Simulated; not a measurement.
**The self-interstitial Zn_i (7-fold void) in Al2ZnS4 (Fd-3m) at charge −1**

How does the lattice of Al2ZnS4 (Fd-3m) respond to Zn_i (7-fold void) at charge −1, and which states lie at the filling edge? The model is a cell of 56 host atoms with 1 Zn put in.

Main program and level: unnamed code; plane-wave PAW DFT, PBEsol; relaxation and single points of a defect supercell at fixed charge in a uniform background.

### 1. The structure

The cell holds 57 atoms: 16 Al, 9 Zn and 32 S. Its edges and angles: a = 9.974 Å, b = 9.974 Å, c = 9.974 Å, α = 90.0°, β = 90.0°, γ = 90.0°. It derives from Al2ZnS4 (space group Fd-3m). Nearest the centre at fractional (0.491, 0.250, 0.250): Zn57 at 0.00 Å, S25 at 2.17 Å, S33 at 2.17 Å, S47 at 2.17 Å, S43 at 2.17 Å, Al15 at 2.21 Å, Al11 at 2.21 Å, Zn17 at 2.40 Å. The cell carries charge −1.

Screening for the image-charge correction: ε∞ = 6.54, ε0 = 11.03, from a response run on this crystal (DFPT, PBEsol) at that run's own cell.

The cell's shortest repeat is 10.0 Å.

The total moment is held at 1 μB.

### 2. Relaxing the atoms, PBEsol

Random displacements of about 0.05 Å break the site symmetry at the start, so that the relaxation can reach a distorted minimum if there is one. Forces are taken at the zone centre alone. The cell holds 1 electron more than the neutral one, with a uniform background that keeps it neutral on the whole. The electron count is odd, so at least one spin is unpaired; this run locks the moment at 1 μB.

File qm1_M1.relax_smeared/input.yaml:

```yaml
crystal:
  lattice:
    - [9.97351626, 0.0, 0.0]
    - [0.0, 9.97351626, 0.0]
    - [0.0, 0.0, 9.97351626]
  atoms:
    - { symbol: Al, position: [0.375, 0.375, 0.625] }
    - { symbol: Al, position: [0.375, 0.875, 0.125] }
    - { symbol: Al, position: [0.875, 0.375, 0.125] }
    - { symbol: Al, position: [0.875, 0.875, 0.625] }
    - { symbol: Al, position: [0.375, 0.125, 0.875] }
    - { symbol: Al, position: [0.375, 0.625, 0.375] }
    - { symbol: Al, position: [0.875, 0.125, 0.375] }
    - { symbol: Al, position: [0.875, 0.625, 0.875] }
    - { symbol: Al, position: [0.125, 0.125, 0.625] }
    - { symbol: Al, position: [0.125, 0.625, 0.125] }
    - { symbol: Al, position: [0.625, 0.125, 0.125] }
    - { symbol: Al, position: [0.625, 0.625, 0.625] }
    - { symbol: Al, position: [0.125, 0.375, 0.875] }
    - { symbol: Al, position: [0.125, 0.875, 0.375] }
    - { symbol: Al, position: [0.625, 0.375, 0.375] }
    - { symbol: Al, position: [0.625, 0.875, 0.875] }
    - { symbol: Zn, position: [0.25, 0.25, 0.25] }
    - { symbol: Zn, position: [0.25, 0.75, 0.75] }
    - { symbol: Zn, position: [0.75, 0.25, 0.75] }
    - { symbol: Zn, position: [0.75, 0.75, 0.25] }
    - { symbol: Zn, position: [0.0, 0.0, 0.0] }
    - { symbol: Zn, position: [0.0, 0.5, 0.5] }
    - { symbol: Zn, position: [0.5, 0.0, 0.5] }
    - { symbol: Zn, position: [0.5, 0.5, 0.0] }
    - { symbol: S, position: [0.38407402, 0.11592598, 0.11592598] }
    - { symbol: S, position: [0.38407402, 0.61592598, 0.61592598] }
    - { symbol: S, position: [0.88407402, 0.11592598, 0.61592598] }
    - { symbol: S, position: [0.88407402, 0.61592598, 0.11592598] }
    - { symbol: S, position: [0.36592598, 0.36592598, 0.86592598] }
    - { symbol: S, position: [0.36592598, 0.86592598, 0.36592598] }
    - { symbol: S, position: [0.86592598, 0.36592598, 0.36592598] }
    - { symbol: S, position: [0.86592598, 0.86592598, 0.86592598] }
    - { symbol: S, position: [0.38407402, 0.38407402, 0.38407402] }
    - { symbol: S, position: [0.38407402, 0.88407402, 0.88407402] }
    - { symbol: S, position: [0.88407402, 0.38407402, 0.88407402] }
    - { symbol: S, position: [0.88407402, 0.88407402, 0.38407402] }
    - { symbol: S, position: [0.36592598, 0.13407402, 0.63407402] }
    - { symbol: S, position: [0.36592598, 0.63407402, 0.13407402] }
    - { symbol: S, position: [0.86592598, 0.13407402, 0.13407402] }
    - { symbol: S, position: [0.86592598, 0.63407402, 0.63407402] }
    - { symbol: S, position: [0.13407402, 0.36592598, 0.63407402] }
    - { symbol: S, position: [0.13407402, 0.86592598, 0.13407402] }
    - { symbol: S, position: [0.63407402, 0.36592598, 0.13407402] }
    - { symbol: S, position: [0.63407402, 0.86592598, 0.63407402] }
    - { symbol: S, position: [0.13407402, 0.13407402, 0.86592598] }
    - { symbol: S, position: [0.13407402, 0.63407402, 0.36592598] }
    - { symbol: S, position: [0.63407402, 0.13407402, 0.36592598] }
    - { symbol: S, position: [0.63407402, 0.63407402, 0.86592598] }
    - { symbol: S, position: [0.11592598, 0.38407402, 0.11592598] }
    - { symbol: S, position: [0.11592598, 0.88407402, 0.61592598] }
    - { symbol: S, position: [0.61592598, 0.38407402, 0.61592598] }
    - { symbol: S, position: [0.61592598, 0.88407402, 0.11592598] }
    - { symbol: S, position: [0.11592598, 0.11592598, 0.38407402] }
    - { symbol: S, position: [0.11592598, 0.61592598, 0.88407402] }
    - { symbol: S, position: [0.61592598, 0.11592598, 0.88407402] }
    - { symbol: S, position: [0.61592598, 0.61592598, 0.38407402] }
  supercell: [1, 1, 1]
  defects: [{ interstitial: { symbol: Zn, position: [0.490625, 0.25, 0.25] } }]
total_charge: -1
basis:
  ecutwfc: 420
  xc_grid: 2
hamiltonian:
  xc: pbesol
  pseudopotentials: { kind: paw, paw: { folder: soft_1 }, xc_functional: pbe }
kpoints:
  mp_grid: { grid: [1, 1, 1] }
magnetization:
  spin_polarized: true
  initial_magnetization: 1
  spin_locking: { lock_magnetization: hard }
scf:
  occupations: { method: fermi_dirac, width: 0.01 }
  max_iter: 80
output:
  forces: true
  charged_corrections: { epsilon: 6.54, static_epsilon: 11.03 }
relax:
  f_tol: 0.01
  max_steps: 80
  random_displacement: { amplitude: 0.05, seed: 9755 }
checkpoint:
  write: "../qm1_M1.relax_smeared.run"
  compress: false
  write_wavefunctions: true
  write_every: 100000
```

On the command line:

```console
$ dft run input.yaml --threads 4 --pin off --max-ram 7536MiB --backend cpu --events-out ev --progress --plain --runs-dir out
```

Numbers of over 12 decimals in the logs are rounded to 6 here.

The log of the run:

```text
[... repeated set-up lines and file paths are left out, and long positions are rounded to six places ...]
Engine: dft, aarch64-unknown-linux-gnu
Pseudopotentials: kind: paw
Pseudopotential: Al, paw, valence charge 3, recommended cutoff 420 eV (normal), soft_1/Al.paw
Pseudopotential: Zn, paw, valence charge 12, recommended cutoff 420 eV (normal), soft_1/Zn.paw
Pseudopotential: S, paw, valence charge 6, recommended cutoff 420 eV (normal), soft_1/S.paw
Functional definition: PBEsol
  exchange = pbesol_x
  correlation = pbesol_c
Crystal: 57 atoms, lattice volume = 992.076 Å³
Basis set: ecut = 420 eV, 19381 PW (Γ), exchange–correlation on 144×144×144 points (8 copies of the dense FFT grid, shifted against one another)
Bands: 232, of which v1, the nominal top of the filled ones, is band 175 counted from 1 (174 counted from 0)
Symmetry: 1 space group operations
k-points: 1
Non-local potential: Al, projectors of the file, l = 0: 2, l = 1: 2, l = 2: 1
Non-local potential: Zn, projectors of the file, l = 0: 2, l = 1: 2, l = 2: 3, l = 3: 1
Non-local potential: S, projectors of the file, l = 0: 2, l = 1: 2, l = 2: 1
PAW form: soft (Blöchl's): semilocal exchange-correlation on the pseudo side does not see the compensation charge
PAW frozen core: Al, regenerated for the run's functional, and the local potential with it (the file was generated under x = pbe(κ = 0.804, μ = 0.219515), c = pbe(β = 0.066725))
PAW frozen core: Zn, regenerated for the run's functional, and the local potential with it (the file was generated under x = pbe(κ = 0.804, μ = 0.219515), c = pbe(β = 0.066725))
PAW frozen core: S, regenerated for the run's functional, and the local potential with it (the file was generated under x = pbe(κ = 0.804, μ = 0.219515), c = pbe(β = 0.066725))
PAW one-centre angular grid: Al, 110 points (default); XC on 64 Gauss nodes
PAW one-centre angular grid: Zn, 590 points (default); XC on 64 Gauss nodes
PAW one-centre angular grid: S, 110 points (default); XC on 64 Gauss nodes
Initial density: superposition of atomic densities (chi_scale 0.1, normalization cell, long waves kept (reshape's long-wave potential 0.25 eV rms))
Starting moments: Σ|m| = 1 μB on 57 of 57 sites
Initial wavefunctions: pseudopotential atomic-orbital guess
Functional: x = pbesol(κ = 0.804, μ = 0.123457), c = pbesol(β = 0.046)
SCF iter   1: F=—  HF=-66284.875751 eV  |F-HF|=—  |Δ(HF+E_count)|=         —  Δρ=2.23e-2 (↑2.12e-2 ↓2.23e-2)  dr2=1.52e1  dr2_m=8.23e-3  M=1.000 μB ∫|m|=1.002 μB  β_m=0.30  ethr=3.10e-3  ⟨swp⟩=10.0  Hψ=2760  notcnv=0  defer=86
preconditioner: auto → Resta (q_TF=auto, 2.292 Å⁻¹)  ε∞=4.9  [insulator: Δε(μ)=0.083 eV  Ē_g=11.105 eV  σ=0.010 eV  W_gap=0.97  n_scr=202 (ndim 8)  ℏωp=22.0 eV  f_vac=0.000  D(μ)=5.37/eV (n_scr^D=18)  ε∞_Penn≈4.9]
spin=Collinear: Resta preconditioning applied to the charge; magnetization (m = ρ↑ − ρ↓) channel mixes plain (no charge-response kernel on spin).
SCF iter   2: F=—  HF=-66282.291078 eV  |F-HF|=—  |Δ(HF+E_count)|=    2.58e0  Δρ=1.41e-2 (↑1.35e-2 ↓1.41e-2)  dr2=6.67e0  dr2_m=4.26e-3  M=1.000 μB ∫|m|=1.009 μB  β_m=0.54  ethr=3.10e-3  ⟨swp⟩=2.0  Hψ=543  notcnv=0  defer=102
SCF iter   3: F=—  HF=-66280.520612 eV  |F-HF|=—  |Δ(HF+E_count)|=    1.77e0  Δρ=4.68e-3 (↑4.50e-3 ↓4.68e-3)  dr2=5.81e-1  dr2_m=4.54e-4  M=1.000 μB ∫|m|=1.088 μB  β_m=0.53  ethr=1.91e-3  ⟨swp⟩=3.0  Hψ=666  notcnv=0  defer=102
SCF iter   4: F=—  HF=-66280.386089 eV  |F-HF|=—  |Δ(HF+E_count)|=   1.35e-1  Δρ=1.90e-3 (↑1.90e-3 ↓1.87e-3)  dr2=9.50e-2  dr2_m=7.00e-5  M=1.000 μB ∫|m|=1.130 μB  β_m=0.72  ethr=1.66e-4  ⟨swp⟩=2.5  Hψ=748  notcnv=0  defer=102
SCF iter   5: F=—  HF=-66280.395558 eV  |F-HF|=—  |Δ(HF+E_count)|=   9.47e-3  Δρ=9.62e-4 (↑9.57e-4 ↓9.62e-4)  dr2=2.58e-2  dr2_m=1.28e-5  M=1.000 μB ∫|m|=1.172 μB  β_m=0.61  ethr=2.72e-5  ⟨swp⟩=3.0  Hψ=780  notcnv=0  defer=102
SCF iter   6: F=—  HF=-66280.388730 eV  |F-HF|=—  |Δ(HF+E_count)|=   6.83e-3  Δρ=2.39e-4 (↑2.39e-4 ↓2.37e-4)  dr2=2.24e-3  dr2_m=5.42e-6  M=1.000 μB ∫|m|=1.179 μB  β_m=0.64  ethr=7.39e-6  ⟨swp⟩=3.0  Hψ=1010  notcnv=0  defer=102
SCF iter   7: F=—  HF=-66280.389419 eV  |F-HF|=—  |Δ(HF+E_count)|=   6.89e-4  Δρ=1.00e-4 (↑9.88e-5 ↓1.00e-4)  dr2=3.70e-4  dr2_m=2.24e-6  M=1.000 μB ∫|m|=1.187 μB  β_m=0.72  ethr=6.43e-7  ⟨swp⟩=2.0  Hψ=739  notcnv=0  defer=102
SCF iter   8: F=—  HF=-66280.389673 eV  |F-HF|=—  |Δ(HF+E_count)|=   2.54e-4  Δρ=4.35e-5 (↑4.30e-5 ↓4.35e-5)  dr2=9.29e-5  dr2_m=9.88e-7  M=1.000 μB ∫|m|=1.194 μB  β_m=0.86  ethr=1.06e-7  ⟨swp⟩=2.0  Hψ=647  notcnv=0  defer=102
SCF iter   9: F=—  HF=-66280.389742 eV  |F-HF|=—  |Δ(HF+E_count)|=   6.90e-5  Δρ=2.49e-5 (↑2.47e-5 ↓2.49e-5)  dr2=1.59e-5  dr2_m=3.39e-7  M=1.000 μB ∫|m|=1.201 μB  β_m=0.72  ethr=2.66e-8  ⟨swp⟩=2.0  Hψ=679  notcnv=0  defer=102
SCF iter  10: F=—  HF=-66280.389740 eV  |F-HF|=—  |Δ(HF+E_count)|=   2.26e-6  Δρ=1.12e-5 (↑1.08e-5 ↓1.12e-5)  dr2=2.02e-6  dr2_m=2.55e-7  M=1.000 μB ∫|m|=1.203 μB  β_m=0.69  ethr=7.16e-10  ⟨swp⟩=3.0  Hψ=1810  notcnv=0
SCF iter  11: F=—  HF=-66280.389742 eV  |F-HF|=—  |Δ(HF+E_count)|=   1.45e-6  Δρ=6.54e-6 (↑5.80e-6 ↓6.54e-6)  dr2=4.51e-7  dr2_m=1.78e-7  M=1.000 μB ∫|m|=1.205 μB  β_m=0.85  ethr=5.78e-10  ⟨swp⟩=4.0  Hψ=1369  notcnv=0
SCF iter  12: F=—  HF=-66280.389743 eV  |F-HF|=—  |Δ(HF+E_count)|=   1.53e-6  Δρ=3.89e-6 (↑3.82e-6 ↓3.89e-6)  dr2=1.68e-7  dr2_m=8.45e-8  M=1.000 μB ∫|m|=1.207 μB  β_m=0.85  ethr=1.29e-10  ⟨swp⟩=4.0  Hψ=1443  notcnv=0
SCF iter  13: F=—  HF=-66280.389744 eV  |F-HF|=—  |Δ(HF+E_count)|=   5.53e-7  Δρ=2.50e-6 (↑2.07e-6 ↓2.50e-6)  dr2=2.31e-8  dr2_m=4.39e-8  M=1.000 μB ∫|m|=1.209 μB  β_m=0.93  ethr=4.82e-11  ⟨swp⟩=3.0  Hψ=1138  notcnv=0
SCF iter  14: F=—  HF=-66280.389744 eV  |F-HF|=—  |Δ(HF+E_count)|=   4.55e-7  Δρ=1.71e-6 (↑1.49e-6 ↓1.71e-6)  dr2=3.27e-8  dr2_m=1.35e-8  M=1.000 μB ∫|m|=1.211 μB  β_m=0.92  ethr=6.63e-12  ⟨swp⟩=3.0  Hψ=1171  notcnv=0
SCF iter  15: F=-66280.389744 eV  HF=-66280.389744 eV  |F-HF|=2.21e-8  |Δ(HF+E_count)|=   1.70e-7  Δρ=9.48e-7 (↑9.48e-7 ↓9.45e-7)  dr2=1.76e-8  dr2_m=1.08e-9  M=1.000 μB ∫|m|=1.212 μB  ethr=6.63e-12  ⟨swp⟩=3.0  Hψ=1106  notcnv=0
SCF 1 converged in 15 iterations: F = -66280.389744 eV  dr2 = 1.76e-8
  greatest PAW one-centre occupation: 0.985 electrons in one spin orbital (limit 2), on the Zn atom at site 56 (counted from 0), in its partial waves of l = 2
relax step   1: F+E_penalty+E_count = -66280.38974428 eV  Δ(F+E_penalty+E_count) = +0.000e0 eV  max|allowed force component| = 4.235e0 eV/Å  Δτ_max = 0.0000 Å  (15 SCF iters, dr2 threshold 2.50e-6 eV, accepted)
[...]
relax step  22: F+E_penalty+E_count = -66283.79060209 eV  Δ(F+E_penalty+E_count) = -2.177e-1 eV  max|allowed force component| = 4.758e-1 eV/Å  Δτ_max = 0.1977 Å  (5 SCF iters, dr2 threshold 1.00e-4 eV, accepted)
relax step  23: F+E_penalty+E_count = -66284.03077989 eV  Δ(F+E_penalty+E_count) = -2.402e-1 eV  max|allowed force component| = 4.955e-1 eV/Å  Δτ_max = 0.1949 Å  (5 SCF iters, dr2 threshold 1.00e-4 eV, accepted)
relax step  24: F+E_penalty+E_count = -66284.30463109 eV  Δ(F+E_penalty+E_count) = -2.739e-1 eV  max|allowed force component| = 5.669e-1 eV/Å  Δτ_max = 0.1956 Å  (6 SCF iters, dr2 threshold 1.00e-4 eV, accepted)
relax step  25: F+E_penalty+E_count = -66284.57403496 eV  Δ(F+E_penalty+E_count) = -2.694e-1 eV  max|allowed force component| = 3.730e-1 eV/Å  Δτ_max = 0.1958 Å  (5 SCF iters, dr2 threshold 1.00e-4 eV, accepted)
relax step  26: F+E_penalty+E_count = -66284.68930026 eV  Δ(F+E_penalty+E_count) = -1.153e-1 eV  max|allowed force component| = 1.741e-1 eV/Å  Δτ_max = 0.2000 Å  (5 SCF iters, dr2 threshold 6.03e-5 eV, accepted)
relax step  27: F+E_penalty+E_count = -66284.70785121 eV  Δ(F+E_penalty+E_count) = -1.855e-2 eV  max|allowed force component| = 1.508e-2 eV/Å  Δτ_max = 0.0962 Å  (6 SCF iters, dr2 threshold 6.60e-6 eV, accepted)
relax step  28: F+E_penalty+E_count = -66284.70785166 eV  Δ(F+E_penalty+E_count) = -4.507e-7 eV  max|allowed force component| = 1.513e-2 eV/Å  Δτ_max = 0.0000 Å  (4 SCF iters, accepted)
SCF iter   1: F=—  HF=-66284.707623 eV  |F-HF|=—  |Δ(HF+E_count)|=         —  Δρ=1.29e-4 (↑1.07e-4 ↓1.29e-4)  dr2=4.20e-4  dr2_m=5.25e-6  M=1.000 μB ∫|m|=1.104 μB  β_m=0.30  ethr=1.40e-6  ⟨swp⟩=6.0  Hψ=1458  notcnv=0  defer=106
SCF iter   2: F=—  HF=-66284.707567 eV  |F-HF|=—  |Δ(HF+E_count)|=   5.60e-5  Δρ=9.07e-5 (↑7.71e-5 ↓9.07e-5)  dr2=1.80e-4  dr2_m=2.29e-6  M=1.000 μB ∫|m|=1.104 μB  β_m=0.60  ethr=1.20e-7  ⟨swp⟩=2.0  Hψ=741  notcnv=0  defer=106
SCF iter   3: F=—  HF=-66284.707521 eV  |F-HF|=—  |Δ(HF+E_count)|=   4.50e-5  Δρ=1.66e-5 (↑1.66e-5 ↓1.64e-5)  dr2=5.75e-6  dr2_m=3.76e-8  M=1.000 μB ∫|m|=1.104 μB  β_m=0.59  ethr=5.16e-8  ⟨swp⟩=2.0  Hψ=643  notcnv=0  defer=106
SCF iter   4: F=—  HF=-66284.708135 eV  |F-HF|=—  |Δ(HF+E_count)|=   6.13e-4  Δρ=8.47e-6 (↑7.96e-6 ↓8.47e-6)  dr2=1.84e-6  dr2_m=7.65e-9  M=1.000 μB ∫|m|=1.104 μB  β_m=0.58  ethr=1.65e-9  ⟨swp⟩=2.5  Hψ=644  notcnv=0  defer=106
SCF iter   5: F=—  HF=-66284.708134 eV  |F-HF|=—  |Δ(HF+E_count)|=   3.07e-7  Δρ=2.87e-6 (↑2.73e-6 ↓2.87e-6)  dr2=2.77e-7  dr2_m=1.79e-9  M=1.000 μB ∫|m|=1.104 μB  β_m=0.72  ethr=5.27e-10  ⟨swp⟩=2.0  Hψ=643  notcnv=0  defer=106
SCF iter   6: F=-66284.708134 eV  HF=-66284.708134 eV  |F-HF|=7.06e-9  |Δ(HF+E_count)|=   8.73e-9  Δρ=8.20e-7 (↑7.41e-7 ↓8.20e-7)  dr2=2.32e-8  dr2_m=2.00e-10  M=1.000 μB ∫|m|=1.104 μB  ethr=2.87e-11  ⟨swp⟩=4.0  Hψ=1455  notcnv=0
SCF 29 converged in 6 iterations: F = -66284.708134 eV  dr2 = 2.32e-8
relax step  29: F+E_penalty+E_count = -66284.70813429 eV  Δ(F+E_penalty+E_count) = -2.826e-4 eV  max|allowed force component| = 9.766e-3 eV/Å  Δτ_max = 0.0077 Å  (6 SCF iters, accepted)
NSCF: frozen V_eff on 1 k-points
the band table was solved once a step of the walk had ended and its energy, with any forces and stress, was formed, with the checks that follow a solve (2329 applications of the Hamiltonian). They found nothing against the state; [...]
SCF converged after 6 iterations
Stability checked in part: among states of this total moment the steps that led to this state did not find it unstable. No probe was made; neither looks for a lower state of another moment (fixed_total_moment; see scf.lower_state_search)
Magnetization: 1.0000 μB (175.0000 up, 174.0000 down)
Absolute magnetization: 1.1098 μB (∫|ρ↑−ρ↓|, with the PAW one-centre terms)
Spin contamination: 0.0007 ħ² per cell (⟨S²⟩ above its minimum at these occupations)
Per-site moments (μB) at R_I (Å): [(0.0048158, 0.980138), (0.00448315, 0.976691), (0.00481565, 0.980178), [... 54 left out ...]
Free energy (F): -66284.708134 eV
Harris-Foulkes:  -66284.708134 eV  (|F-HF|=7.06e-9)
Internal energy: -66284.708134 eV  (E = F + TS)
E sigma→0 (E₀):  -66284.708134 eV
Fermi energy:    8.263840 (↑ 8.535054, ↓ 8.129309) eV
--- Per-component energies (eV) ---
  E_band       = 398.233790
  E_kinetic    = 5174.931873
  E_local      = -24808.442734  (includes V_loc(G=0)·N_el)
  E_nonlocal   = 8645.872292
  E_hartree    = 9581.735179
  E_xc         = -4163.924937
  E_vxc        = -3640.011039  (∫ρ·V_xc dr)
  E_paw        = -42997.172185  (= ΣΔE_a)
  E_vpaw       = -4137.587275  (= ΣTr[D̂ρ^β])
  E_aug_tail   = -0.002177  (compensation charges beyond the density's cutoff)
  E_ewald      = -17727.170253
  E_core_change = 9.464808  (= ΣΔE_core)
  E_smearing   = -0.000000  (= −TS)
  E_closure    = 0.000000  (closes the sum)
  E_deformation_potential = -13.617505  (in the stress; not in F)
  Σ components = -66284.708134   (vs F -66284.708134, Δ=0.00e0)
--- Forces (eV/Å), atoms counted from 1 ---
  atom   1  Al    -0.00138840    -0.00090747    -0.00137436
  atom   2  Al    -0.00006844     0.00010753     0.00098249
  [... 8 atoms left out ...]
  atom  11  Al     0.00036215     0.00027044     0.00067158
  [... 3 atoms left out ...]
  atom  15  Al    -0.00358933    -0.00128980     0.00011373
  [... 1 atom left out ...]
  atom  17  Zn    -0.00170339     0.00733901    -0.00041842
  [... 5 atoms left out ...]
  atom  23  Zn     0.00035573    -0.00159163     0.00085342
  atom  24  Zn    -0.00088364    -0.00112864     0.00006333
  atom  25  S      0.00121374    -0.00057734     0.00417000
  [... 7 atoms left out ...]
  atom  33  S     -0.00143701    -0.00803008    -0.00124782
  [... 9 atoms left out ...]
  atom  43  S      0.00130863    -0.00108681     0.00044698
  [... 3 atoms left out ...]
  atom  47  S     -0.00052849    -0.00034680     0.00168632
  [... 9 atoms left out ...]
  atom  57  Zn     0.00050278     0.00742564    -0.00027565
  max |Σ_I F_I| component: 2.90e-5 eV/Å
--- Charged-cell corrections in eV (Makov–Payne, q = -1.000 e, ε = 11.030) ---
  F (periodic)     = -66284.708134  (uncorrected; the corrections below are reported, never added to it)
  E_corr1          = +0.185696  (monopole, q²α_M/2εL)
  F Makov-Payne    = -66284.522438  (F + E_corr1; no measured alignment; for a localised charge, not one spread in a band: unchecked)
  no potential alignment in this run, which stands beside a crystal: run the host's input off dft write-host-input, and read the two finished runs by dft place-levels (neither reads a slab, a wire or a sheet, whose cell leaves a vacuum)
--- Band table (eV) ---
  k-point 0 ↑: bands = ["-7.5326", "-6.7689", "-6.7269", "-6.6979", [... 224 left out ...] "13.6696", "13.7148", "13.7640", "13.7782"]
  k-point 0 ↓: bands = ["-7.5184", "-6.7562", "-6.7123", "-6.6878", [... 224 left out ...] "13.7015", "13.7368", "13.7912", "13.8043"]
--- Relaxed structure (29 steps of the walk, 28 accepted, 0 SCFs on fresh bases) ---
  F+E_penalty+E_count = -66284.70813429 eV   max|allowed force component| = 9.766e-3 eV/Å
  atoms:
    - { symbol: Al, position: [0.381848, 0.382626, 0.626986] }
    - { symbol: Al, position: [0.381781, 0.873470, 0.122459] }
    [... 8 atoms left out ...]
    - { symbol: Al, position: [0.632249, 0.128184, 0.123107] }
    [... 3 atoms left out ...]
    - { symbol: Al, position: [0.631137, 0.382653, 0.377696] }
    [... 1 atom left out ...]
    - { symbol: Zn, position: [0.152757, 0.165579, 0.148638] }
    [... 5 atoms left out ...]
    - { symbol: Zn, position: [0.508898, 0.000897, 0.504782] }
    - { symbol: Zn, position: [0.504784, 0.506165, -0.000526] }
    - { symbol: S, position: [0.387355, 0.116048, 0.116889] }
    [... 7 atoms left out ...]
    - { symbol: S, position: [0.391692, 0.390651, 0.387549] }
    [... 9 atoms left out ...]
    - { symbol: S, position: [0.637398, 0.370586, 0.135033] }
    [... 3 atoms left out ...]
    - { symbol: S, position: [0.638141, 0.137763, 0.368516] }
    [... 9 atoms left out ...]
    - { symbol: Zn, position: [0.355738, 0.165529, 0.351592] }
```

Elapsed: 5.1 min, on 4 threads of Arm Neoverse V2, shared host; peak memory 1.6 GiB.

Relaxation path (22 of 29):

| step | energy less that of the first step (eV) | largest force component (eV/Å) |
| --- | --- | --- |
| 1 | 0.0000 | 4.2350 |
| 2 | -2.0602 | 2.2424 |
| 4 | -2.9336 | 0.2500 |
| 5 | -2.9383 | 0.1289 |
| 6 | -2.9550 | 0.0243 |
| 8 | -2.9553 | 0.0055 |
| 9 | -2.9554 | 0.0048 |
| 10 | -2.9554 | 0.0040 |
| 12 | -2.9554 | 0.0047 |
| 13 | -2.9555 | 0.0071 |
| 14 | -2.9556 | 0.0116 |
| 16 | -2.9565 | 0.0255 |
| 17 | -2.9577 | 0.0987 |
| 18 | -2.9625 | 0.3018 |
| 20 | -3.0447 | 0.7327 |
| 21 | -3.1831 | 0.6471 |
| 22 | -3.4009 | 0.4758 |
| 24 | -3.9149 | 0.5669 |
| 25 | -4.1843 | 0.3730 |
| 26 | -4.2996 | 0.1741 |
| 28 | -4.3181 | 0.0151 |
| 29 | -4.3184 | 0.0098 |

Relaxation step 15 was tried and not accepted.

The atoms that moved most (Å, from the sites as typed, ahead of the random displacement):

| atom | dx | dy | dz | length |
| --- | --- | --- | --- | --- |
| Zn57 | -1.345 | -0.843 | 1.012 | 1.883 |
| Zn17 | -0.970 | -0.842 | -1.012 | 1.635 |
| S33 | 0.076 | 0.065 | 0.034 | 0.106 |
| Al1 | 0.069 | 0.076 | 0.019 | 0.104 |
| Al15 | 0.061 | 0.076 | 0.026 | 0.101 |
| Zn23 | 0.089 | 0.009 | 0.047 | 0.101 |
| Al3 | 0.023 | 0.076 | -0.026 | 0.083 |
| Al11 | 0.073 | 0.032 | -0.020 | 0.082 |

The largest force component ends at 0.0098 eV/Å, within the tolerance of 0.01 eV/Å. The energy fell by 4.32 eV, counted from the randomly displaced start.

Neighbours of Zn57 at the end:

| atom | distance (Å) |
| --- | --- |
| S33 | 2.302 |
| S53 | 2.413 |
| S25 | 2.413 |
| Zn23 | 2.714 |
| S47 | 2.835 |
| S37 | 2.836 |
| Zn17 | 2.863 |
| S30 | 2.969 |

[end of part 1 of 2]

[Logs are printed without paths, hosts, clocks, repeated set-up lines and the standing remarks that a program may print on its own settings, such as how far it seeks lower states.]

[Hosts, paths, dates, database ids (printed as entryN), source tags and the programs' standing remarks are cut or masked in the printed files.]

[A defect's name tells the site on which it was built; relaxed atoms can leave that site.]

[For some hosts the program warned that the k-mesh of the response run may be too coarse for force constants and the static dielectric constant; such warnings are not shown here.]
